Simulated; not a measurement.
# Cd_i (6-fold void) in CdS (F-43m), charge +2

One charge state (+2) of a self-interstitial in CdS (F-43m), run in a cell of 54 host atoms with 1 Cd put in.

Program: an electronic-structure code. Level of theory: plane-wave PAW DFT, r2SCAN; relaxation and single points of a defect supercell at fixed charge in a uniform background. Results are calculated unless marked as measured.

### Step 1. The starting structure

The cell holds 55 atoms: 28 Cd and 27 S. Its edges and angles: a = 12.471 Å, b = 12.471 Å, c = 12.471 Å, α = 60.0°, β = 60.0°, γ = 60.0°. It derives from CdS (space group F-43m). Nearest the centre at fractional (0.792, 0.792, 0.125): Cd55 at 0.00 Å, S54 at 2.44 Å, S32 at 2.44 Å, S44 at 2.44 Å, Cd37 at 2.44 Å, Cd13 at 2.44 Å, Cd51 at 2.44 Å, S50 at 3.82 Å. The cell carries charge +2.

Structure file:

```xyz
55
Lattice="0.0000 8.8180 8.8180 8.8180 0.0000 8.8180 8.8180 8.8180 0.0000" Properties=species:S:1:pos:R:3 pbc="T T T"
Cd    0.0000    0.0000    0.0000
S     4.4090    4.4090    4.4090
Cd    2.9393    2.9393    0.0000
S     7.3484    7.3484    4.4090
Cd    5.8787    5.8787    0.0000
S    10.2877   10.2877    4.4090
Cd    2.9393    0.0000    2.9393
S     7.3484    4.4090    7.3484
Cd    5.8787    2.9393    2.9393
S    10.2877    7.3484    7.3484
Cd    8.8180    5.8787    2.9393
S    13.2270   10.2877    7.3484
Cd    5.8787    0.0000    5.8787
S    10.2877    4.4090   10.2877
Cd    8.8180    2.9393    5.8787
S    13.2270    7.3484   10.2877
Cd   11.7574    5.8787    5.8787
S    16.1664   10.2877   10.2877
Cd    0.0000    2.9393    2.9393
S     4.4090    7.3484    7.3484
Cd    2.9393    5.8787    2.9393
S     7.3484   10.2877    7.3484
Cd    5.8787    8.8180    2.9393
S    10.2877   13.2270    7.3484
Cd    2.9393    2.9393    5.8787
S     7.3484    7.3484   10.2877
Cd    5.8787    5.8787    5.8787
S    10.2877   10.2877   10.2877
Cd    8.8180    8.8180    5.8787
S    13.2270   13.2270   10.2877
Cd    5.8787    2.9393    8.8180
S    10.2877    7.3484   13.2270
Cd    8.8180    5.8787    8.8180
S    13.2270   10.2877   13.2270
Cd   11.7574    8.8180    8.8180
S    16.1664   13.2270   13.2270
Cd    0.0000    5.8787    5.8787
S     4.4090   10.2877   10.2877
Cd    2.9393    8.8180    5.8787
S     7.3484   13.2270   10.2877
Cd    5.8787   11.7574    5.8787
S    10.2877   16.1664   10.2877
Cd    2.9393    5.8787    8.8180
S     7.3484   10.2877   13.2270
Cd    5.8787    8.8180    8.8180
S    10.2877   13.2270   13.2270
Cd    8.8180   11.7574    8.8180
S    13.2270   16.1664   13.2270
Cd    5.8787    5.8787   11.7574
S    10.2877   10.2877   16.1664
Cd    8.8180    8.8180   11.7574
S    13.2270   13.2270   16.1664
Cd   11.7574   11.7574   11.7574
S    16.1664   16.1664   16.1664
Cd    8.0832    8.0832   13.9619
```

Known beforehand: the electronic dielectric constant, 6.49, and the static one, 10.34, computed on the host (DFPT, PBEsol, on the r2SCAN cell), and a cell off the functional's own equilibrium shifts the ionic part.

The cell's shortest repeat is 12.5 Å.

### Step 2. Geometry, r2SCAN

Random displacements of about 0.05 Å break the site symmetry at the start, so that the relaxation can reach a distorted minimum if there is one. Forces are taken at one point at (¼, ¼, ¼). The cell holds 2 electrons fewer than the neutral one, with a uniform background that keeps it neutral on the whole.

qp2.relax/input.yaml

```yaml
crystal:
  lattice:
    - [0.0, 2.93934323, 2.93934323]
    - [2.93934323, 0.0, 2.93934323]
    - [2.93934323, 2.93934323, 0.0]
  atoms:
    - { symbol: Cd, position: [0.0, 0.0, 0.0] }
    - { symbol: S, position: [0.75, 0.75, 0.75] }
  supercell: [3, 3, 3]
  defects:
    - { interstitial: { symbol: Cd, position: [0.791667, 0.791667, 0.125] } }
total_charge: 2
basis:
  ecutwfc: 500
  xc_grid: 2
hamiltonian:
  xc: r2scan
  pseudopotentials: { kind: paw, paw: { folder: soft_1 } }
kpoints:
  mp_grid: { grid: [1, 1, 1], shift: [0.25, 0.25, 0.25] }
scf:
  occupations: { method: fixed }
  max_iter: 80
output:
  forces: true
  charged_corrections: { epsilon: 6.49, static_epsilon: 10.34 }
relax:
  f_tol: 0.02
  max_steps: 80
  random_displacement: { amplitude: 0.05, seed: 884 }
checkpoint:
  write: "../qp2.relax.run"
  compress: false
  write_wavefunctions: true
  write_every: 100000
```

On the command line:

```sh
> dft run input.yaml --threads 32 --pin off --max-ram 56524MiB --backend cuda --events-out ev --progress --plain --runs-dir out --max-vram 78GiB
```

Output:

```text
[... repeated set-up lines and file paths are left out, and long positions are rounded to six places ...]
Engine: dft, aarch64-unknown-linux-gnu
[...]
Pseudopotential: Cd, paw, valence charge 20, recommended cutoff 500 eV (meta_gga), soft_1/Cd.paw
Pseudopotential: S, paw, valence charge 6, recommended cutoff 500 eV (meta_gga), soft_1/S.paw
Functional definition: r2SCAN
[...]
Crystal: 55 atoms, lattice volume = 1371.338 Å³
Basis set: ecut = 500 eV, 34717 PW (Γ), exchange–correlation on 192×192×192 points (8 copies of the dense FFT grid, shifted against one another)
Bands: 432, of which v1, the nominal top of the filled ones, is band 360 counted from 1 (359 counted from 0)
[...]
k-points: 1
[...]
Functional: x = r2scan, c = r2scan; τ floored in thin density (d = 2e-4 eV/Å³)
[...]
SCF 1 converged in 8 iterations: F = -256020.356327 eV  dr2 = 1.34e-6
[...]
relax step   1: F+E_penalty+E_count = -256020.35632661 eV  Δ(F+E_penalty+E_count) = +0.000e0 eV  max|allowed force component| = 4.989e0 eV/Å  Δτ_max = 0.0000 Å  (8 SCF iters, dr2 threshold 1.00e-5 eV, [...]
[... the SCF cycles and remarks between the steps are left out from here to the last step ...]
relax step   9: F+E_penalty+E_count = -256024.19627740 eV  Δ(F+E_penalty+E_count) = -2.774e-2 eV  max|allowed force component| = 1.877e-2 eV/Å  Δτ_max = 0.1210 Å  (7 SCF iters, dr2 threshold 8.45e-7 e [...]
relax step  10: F+E_penalty+E_count = -256024.19627749 eV  Δ(F+E_penalty+E_count) = -9.016e-8 eV  max|allowed force component| = 1.869e-2 eV/Å  Δτ_max = 0.0000 Å  (3 SCF iters, accepted)
[...]
relax step  12: F+E_penalty+E_count = -256024.19785914 eV  Δ(F+E_penalty+E_count) = -1.582e-3 eV  max|allowed force component| = 1.454e-2 eV/Å  Δτ_max = 0.0264 Å  (7 SCF iters, accepted)
[...]
SCF converged after 2 iterations
[...]
--- Relaxed structure (12 steps of the walk, 11 accepted, 0 SCFs on fresh bases) ---
[...]
```

It took 11 s on 1 × NVIDIA GB200 with 32 threads of Arm Neoverse V2, shared host; peak memory 2.3 GiB; 32 s of CPU time.

Step by step:

```csv
step,energy less that of the first step (eV),largest force component (eV/Å)
1,0.0000,4.9891
2,-2.4155,1.6855
3,-3.2270,0.3563
4,-3.3500,0.2339
5,-3.4492,0.2543
6,-3.5631,0.2284
7,-3.6979,0.1909
8,-3.8122,0.0745
9,-3.8400,0.0188
10,-3.8400,0.0187
11,-3.8398,0.0445
12,-3.8415,0.0145
```

Relaxation step 11 was tried and not accepted.

The atoms that moved most (Å, from the sites as typed, ahead of the random displacement, the mean shift of all atoms taken out):

```csv
atom,dx,dy,dz,length
Cd55,0.720,0.720,0.720,1.247
Cd37,-0.014,-0.241,-0.017,0.242
Cd51,-0.016,-0.014,-0.241,0.242
Cd13,-0.240,-0.016,-0.013,0.241
Cd39,0.202,-0.028,-0.029,0.206
Cd1,-0.029,-0.028,0.202,0.205
Cd15,-0.029,0.201,-0.028,0.205
Cd21,0.052,-0.088,-0.087,0.134
```

The largest force component ends at 0.0145 eV/Å, within the tolerance of 0.02 eV/Å. The energy fell by 3.84 eV, counted from the randomly displaced start.

Neighbours of Cd55 at the end:

```csv
atom,distance (Å)
S32,2.534
S54,2.534
S44,2.534
S50,2.538
Cd15,3.155
Cd1,3.156
Cd39,3.156
Cd13,3.164
Cd51,3.165
Cd37,3.165
```

### Step 3. Single point on the relaxed structure

Defect states can disperse in a cell of this size, so the energy is taken again at a 2×2×2 shifted mesh, on the relaxed structure. This run also reports how far each state near the gap is spread.

The sampling is now a 2×2×2 shifted mesh.

qp2.point/input.yaml

```yaml
crystal:
  checkpoint: "../qp2.relax.run"
  host: checkpoint
total_charge: 2
basis:
  ecutwfc: 500
  xc_grid: 2
hamiltonian:
  xc: r2scan
  pseudopotentials: { kind: paw, paw: { folder: soft_1 } }
kpoints:
  mp_grid: { grid: [2, 2, 2], shift: [0.5, 0.5, 0.5] }
scf:
  occupations: { method: fermi_dirac, width: 0.01 }
  max_iter: 80
output:
  forces: true
  eigenvalues: true
  charged_corrections:
    epsilon: 6.49
    static_epsilon: 10.34
    defect_position: [0.791667, 0.791667, 0.125]
  eigenstates: { localisation: true }
  populations: true
checkpoint:
  read: "../qp2.relax.run"
  write: "../qp2.point.run"
  compress: false
  write_wavefunctions: false
  write_every: 100000
```

Output:

```text
crystal.checkpoint: the structure is that of <dir>, a `relax` run, at its step 12: its result, under r2scan at a charge of 2 e; 55 atoms read, 0 with a starting moment; crystal.structure_sha256 for th [...]
[...]
Crystal: 55 atoms, lattice volume = 1371.338 Å³
Basis set: ecut = 500 eV, 34717 PW (Γ), exchange–correlation on 192×192×192 points (8 copies of the dense FFT grid, shifted against one another)
Bands: 432, of which v1, the nominal top of the filled ones, is band 360 counted from 1 (359 counted from 0)
[...]
SCF iter   2: F=—  HF=-256025.994365 eV  |F-HF|=—  |Δ(HF+E_count)|=   1.64e-2  Δρ=8.02e-4  dr2=1.06e-2  dr2_τ=2.37e-4  ethr=6.53e-6  ⟨swp⟩=2.5  Hψ=2312  notcnv=0  defer=63
[...]
SCF iter   6: F=—  HF=-256026.012277 eV  |F-HF|=—  |Δ(HF+E_count)|=   5.24e-7  Δρ=5.70e-6  dr2=3.82e-7  dr2_τ=3.61e-8  ethr=5.69e-10  ⟨swp⟩=2.0  Hψ=3098  notcnv=0  defer=63
SCF iter   7: F=-256026.012277 eV  HF=-256026.012277 eV  |F-HF|=1.56e-8  |Δ(HF+E_count)|=   6.27e-8  Δρ=1.19e-6  dr2=2.04e-8  dr2_τ=1.01e-9  ethr=1.39e-11  ⟨swp⟩=9.2  Hψ=7981  notcnv=0
SCF 1 converged in 7 iterations: F = -256026.012277 eV  dr2 = 2.04e-8
[...]
SCF converged after 7 iterations
[...]
--- Löwdin populations: 55 sites ---
[...]
spilling = 0.006974 (of n_electrons = 720.000000)
[...]
```

The job ended after 5.2 s (1 × NVIDIA GB200 with 32 threads; peak memory 2.7 GiB).

The column dr2 measures how far the density is from self-consistency, as an energy; F and HF (Harris–Foulkes) agree once it is small.

Under r2SCAN at a 2×2×2 shifted mesh the largest force component on this structure is 0.07 eV/Å.

From eigenstates.tsv, first k-point; energies on the run's zero. The participation number counts the atoms that a state is spread over, of 55; bands count from 0.

```csv
spin,band,energy (eV),occupation,participation,largest share on,share
both,354,6.054,2.00,30.0,S22,0.05
both,355,6.106,2.00,32.7,S4,0.07
both,356,6.212,2.00,37.8,S4,0.05
both,357,6.212,2.00,37.8,S4,0.05
both,358,6.553,2.00,34.8,S22,0.05
both,359,6.553,2.00,34.8,S10,0.05
both,360,8.446,0.00,42.9,Cd55,0.06
both,361,9.327,0.00,21.2,Cd55,0.16
both,362,9.794,0.00,44.6,Cd3,0.06
both,363,10.037,0.00,42.4,Cd3,0.06
both,364,10.120,0.00,35.1,Cd15,0.06
```

Under r2SCAN at the first k-point of a 2×2×2 shifted mesh, the highest filled state is spread over 35 of 55 atoms, and the lowest empty one, 1.89 eV above it, is spread over 43 of 55 atoms.

From the caveats of place-levels on the r2SCAN run of this state at a 2×2×2 shifted mesh, each cut to its opening words:

- charge +2: it parts from the run at its places by a charge that spreads by about 2.6 Å along one vector (1.8 Å or more is wide), by its potential at epsilon 6.49, taken [...]
- charge +2: the far atoms show a dipole or second moment of the defect's charge, for which the correction takes or leaves out 0.16 eV: further moments aren't read, and the [...]

### Step 4. Summary of results

| Item | Value |
| --- | --- |
| charge | +2 |
| total moment | none, the run has no spin polarisation |
| energy gained in the first finished relaxation of this state as set up | 3.84 eV, from the start as set up |
| largest displacement from the places given at the start | 1.25 Å |
| neighbours of Cd55 | S 2.53, S 2.53, S 2.53, S 2.54, Cd 3.16, Cd 3.16, Cd 3.16, Cd 3.16, Cd 3.16, Cd 3.17 Å |
| highest filled state at the first k-point | spread over 35 of 55 atoms |
| lowest empty state at the first k-point | 1.89 eV above it, spread over 43 of 55 atoms |

In words: At charge +2 the cell relaxes by 3.84 eV from its start (a figure that depends in part on that start) in its first finished relaxation; after the last one (r2SCAN) atoms stand up to 1.25 Å from the places given at the start; at the first k-point the highest filled state is spread over 35 of 55 atoms and the lowest empty one lies 1.89 eV above it. place-levels (r2SCAN) holds charge +2 at 0 μB, and puts (+2/+1) at 1.55 eV (with band filling) above the valence top, with a gap of 1.54 eV. The energy fell by 3.842 eV from the randomly displaced start; against the sites as typed, Cd55 ends farthest off, by 1.25 Å, once the mean shift is taken out. Cd55 ends 1.24 Å from where it was put, so the defect's name tells the start alone. Against a neutral run at the same places, place-levels reads the difference in charge as wide (2.64 Å where it is widest against the cell, wide from 1.76 Å); the carrier so read can be that of either run. Limits: r2SCAN makes the gap too small and tends to spread out bound carriers; spin–orbit coupling, which can matter with heavy atoms, is left out.

[Logs are printed without paths, hosts, clocks, repeated set-up lines and the standing remarks that a program may print on its own settings, such as how far it seeks lower states.]

[Hosts, paths, dates, database ids (printed as entryN), source tags and the programs' standing remarks are cut or masked in the printed files.]

[A defect's name tells the site on which it was built; relaxed atoms can leave that site.]

[For some hosts the program warned that the k-mesh of the response run may be too coarse for force constants and the static dielectric constant; such warnings are not shown here.]
